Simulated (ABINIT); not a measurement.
# Ca2H6Os (Fm-3m): changed settings of a GW run in ABINIT, part 2 of 3

A base run on Ca2H6Os (Fm-3m), then changed inputs.

ABINIT 10.8.3.22 (patched build); LDA and many-body steps on it, plane waves. Known limits of the many-body steps: not at the basis limit; no spin polarisation; d states lean on the start; no spin-orbit coupling; coarse k mesh.

So far. Step 2 (Screening, 2×2×2 mesh, 52 bands, screening to 87.1 eV): Local fields lower ε∞ by 17 %. On a Γ-centred mesh this coarse the value itself is usually too large, while a short band sum pulls it down. Step 3 (Base): The gap on the mesh goes from 2.55 eV to 3.76 eV, a correction of +1.22 eV.

## 6. No symmetry in the self-energy

Level of this step: G0W0 on LDA, plane waves, norm-conserving pseudopotentials (ABINIT).

Contents of run.abi:

```
acell 3*1.0 Angstrom
rprim 
  0.000000000000 3.614821300000 3.614821300000
  3.614821300000 0.000000000000 3.614821300000
  3.614821300000 3.614821300000 0.000000000000
ntypat 3
znucl 20 1 76
natom 9
typat 1 1 2 2 2 2 2 2 3
xred 
  0.250000000000 0.250000000000 0.250000000000
  0.750000000000 0.750000000000 0.750000000000
  0.762819760000 0.237180240000 0.237180240000
  0.237180240000 0.762819760000 0.762819760000
  0.237180240000 0.762819760000 0.237180240000
  0.762819760000 0.237180240000 0.762819760000
  0.237180240000 0.237180240000 0.762819760000
  0.762819760000 0.762819760000 0.237180240000
  0.000000000000 0.000000000000 0.000000000000
pp_dirpath "pseudos"
pseudos "Ca.upf, H.upf, Os.upf"
ecut 33
ngkpt 2 2 2
nshiftk 1
shiftk 0 0 0
kptopt 1
chksymbreak 0
istwfk *1
occopt 1
irdwfk 1
optdriver 4
nband 52
gwcalctyp 0
ecutsigx 33
symsigma 0
nkptgw 2
kptgw 
  0.5000000000 0.5000000000 0.0000000000
  0.0000000000 0.0000000000 0.0000000000
bdgw 
  20 23
  19 23
ecuteps 3.2
irdscr 1
ppmodel 1
indata_prefix "in"
outdata_prefix "out"
tmpdata_prefix "tmp"
```

Started as:

```
> abinit run.abi > log
```

Log:

```text
.Version 10.8.3.22 of ABINIT. v10.8.2 released Aug 2026.

 Symmetries : space group Fm -3 m (#225); Bravais cF (face-center cubic)
[... echo of the input left out ...]
== DATASET  1 ==================================================================
-   mpi_nproc: 1, omp_nthreads: -1 (-1 if OMP is not activated)

--- !DatasetInfo
iteration_state: {dtset: 1, }
dimensions: {natom: 9, nkpt: 3, mband: 52, nsppol: 1, nspinor: 1, nspden: 1, mpw: 5817, }
cutoff_energies: {ecut:  33.0, pawecutdg:  -1.0, }
[...]
Band     E0 <VxcDFT>   SigX SigC(E0)      Z dSigC/dE  Sig(E)    E-E0       E
[...]
22   8.731 -14.866  -8.070  -3.471   0.822  -0.216 -12.132   2.734  11.465
       23   8.731 -14.866  -8.070  -3.496   0.822  -0.217 -12.154   2.712  11.443

== END DATASET(S) ==============================================================
================================================================================

 -outvars: echo values of variables after computation  --------
           etotal      0.0000000000E+00
            nband          52
             nkpt           3
          spgroup         225
 [... the other variables as echoed above ...]

 Calculation completed.
```

The job ended after 12 s (1 MPI rank of Intel Xeon Platinum 8375C at 2.90GHz (Ice Lake), shared host; peak memory 0.27 GiB).

Numbers from this step:

* G0W0 gap on the points computed: 3.763 eV
* starting gap on the mesh: 2.545 eV
* k of the valence top: 0.5, 0.5, 0
* k of the conduction bottom: 0.5, 0.5, 0
* least direct G0W0 gap on the computed points: 3.763 eV

Against G0W0 in ABINIT (2×2×2 mesh, 52 bands, screening to 87.1 eV, Godby-Needs plasmon pole), the gap moves by +0.000 eV.

## 7. Smaller part of the screening matrix

Edit run.abi of step 6 so:

```diff
@@ -34,3 +34,3 @@
 ecutsigx 33
-symsigma 0
+symsigma 1
 nkptgw 2
@@ -42,3 +42,3 @@
   19 23
-ecuteps 3.2
+ecuteps 0.8
 irdscr 1
```

Started as:

```
> abinit run.abi > log
```

Log:

```text
.Version 10.8.3.22 of ABINIT. v10.8.2 released Aug 2026.

 Symmetries : space group Fm -3 m (#225); Bravais cF (face-center cubic)
[... echo of the input left out ...]
== DATASET  1 ==================================================================
-   mpi_nproc: 1, omp_nthreads: -1 (-1 if OMP is not activated)

--- !DatasetInfo
iteration_state: {dtset: 1, }
dimensions: {natom: 9, nkpt: 3, mband: 52, nsppol: 1, nspinor: 1, nspden: 1, mpw: 5817, }
cutoff_energies: {ecut:  33.0, pawecutdg:  -1.0, }
electrons: {nelect:   4.20000000E+01, charge:   0.00000000E+00, occopt:   1.00000000E+00, tsmear:   1.00000000E-02, }

 SIGMA: Calculation of the GW corrections

 Based on a program developped by R.W. Godby, V. Olevano, G. Onida, and L. Reining.
 Incorporated in ABINIT by V. Olevano, G.-M. Rignanese, and M. Torrent.
.Using double precision arithmetic ; gwpc =  8

[... cell and pseudopotentials left out ...]
--------------------------------------------------------------------------------

 ==== K-mesh for the wavefunctions ====
 Number of points in the irreducible wedge :     3
[... list of points left out ...]
 Together with 48 symmetry operations and time-reversal symmetry
 yields     8 points in the full Brillouin Zone.

 ==== Q-mesh for screening function ====
 Number of points in the irreducible wedge :     3
[... list of points left out ...]
 Together with 48 symmetry operations and time-reversal symmetry
 yields     8 points in the full Brillouin Zone.

 vcoul_init : cutoff-mode = AUXILIARY_FUNCTION
 q-points for optical limit:   1
     1)      0.000010    0.000020    0.000030
 setmesh: FFT mesh size selected  =    50x   50x   50
          total number of points  =       125000

 Number of electrons calculated from density =   42.0000; Expected =   42.0000
[...]
number of omega for Sigma on real axis              0
 max omega for Sigma on real axis  [eV]           0.00
 zcut for avoiding poles [eV]                     0.10

 EPSILON^-1 parameters (SCR file):
 dimension of the eps^-1 matrix on file            169
 dimension of the eps^-1 matrix used                15
 number of plane-waves for wavefunctions          5817
 number of bands                                    52
 number of q-points in IBZ                           3
 number of frequencies                               2
 number of real frequencies                          1
 number of imag frequencies                          1

 matrix elements of self-energy operator (all in [eV])

 Perturbative Calculation

--- !SelfEnergy_ee
iteration_state: {dtset: 1, }
kpoint     : [   0.500,    0.500,    0.000, ]
spin       : 1
KS_gap     :    2.545
QP_gap     :    4.117
Delta_QP_KS:    1.571
data: !SigmaeeData |
     Band     E0 <VxcDFT>   SigX SigC(E0)      Z dSigC/dE  Sig(E)    E-E0       E
       20   4.441 -17.121 -19.622   3.085   0.827  -0.210 -16.638   0.484   4.925
       21   4.441 -17.121 -19.622   3.085   0.827  -0.210 -16.638   0.484   4.925
       22   6.987 -13.894  -8.692  -2.781   0.849  -0.178 -11.839   2.055   9.042
[...]
--- !SelfEnergy_ee
iteration_state: {dtset: 1, }
kpoint     : [   0.000,    0.000,    0.000, ]
spin       : 1
KS_gap     :    4.452
QP_gap     :    6.914
Delta_QP_KS:    2.461
data: !SigmaeeData |
     Band     E0 <VxcDFT>   SigX SigC(E0)      Z dSigC/dE  Sig(E)    E-E0       E
[...]
22   8.731 -14.866  -8.070  -3.422   0.839  -0.192 -12.035   2.831  11.562
       23   8.731 -14.866  -8.070  -3.422   0.839  -0.192 -12.035   2.831  11.562

== END DATASET(S) ==============================================================
================================================================================

 -outvars: echo values of variables after computation  --------
           etotal      0.0000000000E+00
            nband          52
             nkpt           3
          spgroup         225
 [... the other variables as echoed above ...]

 Calculation completed.
```

Elapsed: 4.6 s, on 1 MPI rank; peak memory 0.27 GiB.

Numbers from this step:

| Quantity | Value |
| --- | --- |
| G0W0 gap on the points computed | 4.117 eV |
| starting gap on the mesh | 2.545 eV |
| k of the valence top | 0.5, 0.5, 0 |
| k of the conduction bottom | 0.5, 0.5, 0 |
| Z at the valence top | 0.827 |
| Z at the conduction bottom | 0.849 |
| least direct G0W0 gap on the computed points | 4.117 eV |

## 8. Fewer bands in the self-energy

Edit run.abi of step 7 so:

```diff
@@ -31,3 +31,3 @@
 optdriver 4
-nband 52
+nband 31
 gwcalctyp 0
@@ -42,3 +42,3 @@
   19 23
-ecuteps 0.8
+ecuteps 3.2
 irdscr 1
```

Started as:

```
> abinit run.abi > log
```

Log:

```text
.Version 10.8.3.22 of ABINIT. v10.8.2 released Aug 2026.

 Symmetries : space group Fm -3 m (#225); Bravais cF (face-center cubic)
[... echo of the input left out ...]
== DATASET  1 ==================================================================
-   mpi_nproc: 1, omp_nthreads: -1 (-1 if OMP is not activated)

--- !DatasetInfo
iteration_state: {dtset: 1, }
dimensions: {natom: 9, nkpt: 3, mband: 31, nsppol: 1, nspinor: 1, nspden: 1, mpw: 5817, }
cutoff_energies: {ecut:  33.0, pawecutdg:  -1.0, }
electrons: {nelect:   4.20000000E+01, charge:   0.00000000E+00, occopt:   1.00000000E+00, tsmear:   1.00000000E-02, }

 SIGMA: Calculation of the GW corrections

 Based on a program developped by R.W. Godby, V. Olevano, G. Onida, and L. Reining.
 Incorporated in ABINIT by V. Olevano, G.-M. Rignanese, and M. Torrent.
.Using double precision arithmetic ; gwpc =  8

[... cell and pseudopotentials left out ...]
--------------------------------------------------------------------------------

 ==== K-mesh for the wavefunctions ====
 Number of points in the irreducible wedge :     3
[... list of points left out ...]
 Together with 48 symmetry operations and time-reversal symmetry
 yields     8 points in the full Brillouin Zone.

 ==== Q-mesh for screening function ====
 Number of points in the irreducible wedge :     3
[... list of points left out ...]
 Together with 48 symmetry operations and time-reversal symmetry
 yields     8 points in the full Brillouin Zone.

 vcoul_init : cutoff-mode = AUXILIARY_FUNCTION
 q-points for optical limit:   1
     1)      0.000010    0.000020    0.000030
 setmesh: FFT mesh size selected  =    50x   50x   50
          total number of points  =       125000

 Number of electrons calculated from density =   42.0000; Expected =   42.0000
[...]
number of omega for Sigma on real axis              0
 max omega for Sigma on real axis  [eV]           0.00
 zcut for avoiding poles [eV]                     0.10

 EPSILON^-1 parameters (SCR file):
 dimension of the eps^-1 matrix on file            169
 dimension of the eps^-1 matrix used               169
 number of plane-waves for wavefunctions          5817
 number of bands                                    52
 number of q-points in IBZ                           3
 number of frequencies                               2
 number of real frequencies                          1
 number of imag frequencies                          1

 matrix elements of self-energy operator (all in [eV])

 Perturbative Calculation

--- !SelfEnergy_ee
iteration_state: {dtset: 1, }
kpoint     : [   0.500,    0.500,    0.000, ]
spin       : 1
KS_gap     :    2.545
QP_gap     :    4.155
Delta_QP_KS:    1.610
data: !SigmaeeData |
     Band     E0 <VxcDFT>   SigX SigC(E0)      Z dSigC/dE  Sig(E)    E-E0       E
       20   4.441 -17.121 -19.622   4.170   0.808  -0.238 -15.773   1.349   5.790
       21   4.441 -17.121 -19.622   4.170   0.808  -0.238 -15.773   1.349   5.790
       22   6.987 -13.894  -8.692  -1.744   0.855  -0.169 -10.936   2.958   9.945
[...]
--- !SelfEnergy_ee
iteration_state: {dtset: 1, }
kpoint     : [   0.000,    0.000,    0.000, ]
spin       : 1
KS_gap     :    4.452
QP_gap     :    6.585
Delta_QP_KS:    2.133
data: !SigmaeeData |
     Band     E0 <VxcDFT>   SigX SigC(E0)      Z dSigC/dE  Sig(E)    E-E0       E
[...]
22   8.731 -14.866  -8.070  -2.764   0.840  -0.191 -11.481   3.385  12.117
       23   8.731 -14.866  -8.070  -2.764   0.840  -0.191 -11.481   3.385  12.117

== END DATASET(S) ==============================================================
================================================================================

 -outvars: echo values of variables after computation  --------
           etotal      0.0000000000E+00
            nband          31
             nkpt           3
          spgroup         225
 [... the other variables as echoed above ...]

 Calculation completed.
```

Elapsed: 5.9 s, on 1 MPI rank; peak memory 0.27 GiB.

This step gave:

```yaml
g0w0_gap_on_the_points_computed: 4.155 eV
starting_gap_on_the_mesh: 2.545 eV
k_of_the_valence_top: 0.5, 0.5, 0
k_of_the_conduction_bottom: 0.5, 0.5, 0
z_at_the_valence_top: 0.808
z_at_the_conduction_bottom: 0.855
least_direct_g0w0_gap_on_the_computed_points: 4.155 eV
```

## 9. A keyword of another program

Edit run.abi of step 8 so:

```diff
@@ -31,3 +31,3 @@
 optdriver 4
-nband 31
+nband 52
 gwcalctyp 0
@@ -45,2 +45,3 @@
 ppmodel 1
+ecut_chi 100
 indata_prefix "in"
```

Started as:

```
> abinit run.abi > log
```

Log:

```text
.Version 10.8.3.22 of ABINIT. v10.8.2 released Aug 2026.

 Symmetries : space group Fm -3 m (#225); Bravais cF (face-center cubic)
================================================================================
 Values of the parameters that define the memory need of the present run
     intxc =       0    ionmov =       0      iscf =       7    lmnmax =       8
     lnmax =       8     mgfft =      50  mpssoang =       4    mqgrid =    3001
     natom =       9  nloc_mem =       1    nspden =       1   nspinor =       1
    nsppol =       1      nsym =      48    n1xccc =    2501    ntypat =       3
    occopt =       1   xclevel =       1
-    mband =          52        mffmem =           1         mkmem =           3
       mpw =        5817          nfft =      125000          nkpt =           3
================================================================================
  Rough estimation (10% accuracy) of disk space for files :
================================================================================

--------------------------------------------------------------------------------
------------- Echo of variables that govern the present computation ------------
--------------------------------------------------------------------------------
 -outvars: echo values of preprocessed input variables --------
            acell      1.8897261259E+00  1.8897261259E+00  1.8897261259E+00 Bohr

             bdgw          20      23      19      23
      chksymbreak           0
             ecut      3.30000000E+01 Hartree
          ecuteps      3.20000000E+00 Hartree
         ecutsigx      3.30000000E+01 Hartree
          ecutwfn      3.30000000E+01 Hartree
-          fftalg         112
           irdscr           1
           irdwfk           1

[...]
nband          52
            ngfft          50      50      50
             nkpt           3
           nkptgw           2
           npweps         169
          npwsigx        5817
           npwwfn        5817
             nsym          48
           ntypat           3
              occ      2.000000  2.000000  2.000000  2.000000  2.000000  2.000000
                       2.000000  2.000000  2.000000  2.000000  2.000000  2.000000
                       2.000000  2.000000  2.000000  2.000000  2.000000  2.000000
                       2.000000  2.000000  2.000000  0.000000  0.000000  0.000000
                       0.000000  0.000000  0.000000  0.000000  0.000000  0.000000
                       0.000000  0.000000  0.000000  0.000000  0.000000  0.000000
                       0.000000  0.000000  0.000000  0.000000  0.000000  0.000000
                       0.000000  0.000000  0.000000  0.000000  0.000000  0.000000
                       0.000000  0.000000  0.000000  0.000000
        optdriver           4
            rprim      0.0000000000E+00  3.6148213000E+00  3.6148213000E+00
[...]
spgroup         225

             xred      2.5000000000E-01  2.5000000000E-01  2.5000000000E-01
[...]
7.6281976000E-01  7.6281976000E-01  2.3718024000E-01
                       0.0000000000E+00  0.0000000000E+00  0.0000000000E+00
            znucl       20.00000    1.00000   76.00000

================================================================================

 chkinp: Checking input parameters for consistency.

--- !ERROR
message: |
    Found token: `ECUT_CHI` in the input file.
    This name is not one of the registered input variable names (see
    Action: check your input file. Perhaps you mistyped the input variable,
    or specified "img", although this was not permitted for this input variable.

--- from the log ---
Found token: `ECUT_CHI` in the input file.
    This name is not one of the registered input variable names (see
    Action: check your input file. Perhaps you mistyped the input variable,
    or specified "img", although this was not permitted for this input variable.
```

Run time: 0.26 s. Hardware: 1 MPI rank; peak memory 0.05 GiB.

The run stopped with an error after 0.26 s.

The program's words: Found token: `ECUT_CHI` in the input file. This name is not one of the registered input variable names (see Action: check your input file. Perhaps you mistyped the input variable, or specified "img", although this was not permitted for this input variable.

The fault put into this input: a keyword of another program.

(Part 2 of 3 ends here.)

[Paths, hosts, dates, memory and timing lines, banners, echoed tables and standing remarks are left out of the program output.]

[Logs are printed without paths, hosts, clocks, repeated set-up lines and the standing remarks that a program may print on its own settings, such as how far it seeks lower states.]

[Runs of the session that timed out or met a known fault of the program may be left out.]

[Hosts, paths, dates, database ids (printed as entryN), source tags and the programs' standing remarks are cut or masked in the printed files.]

[G0W0 gaps are taken among the corrected bands and points alone; a level outside them can change the order at an edge.]

[Where the unnamed code stands beside ABINIT at settings called matched, ABINIT's density can come from a denser mesh and the files from another edition; pairs whose starting gaps differed by over 0.03 eV were left out, so agreement reads better than it is.]
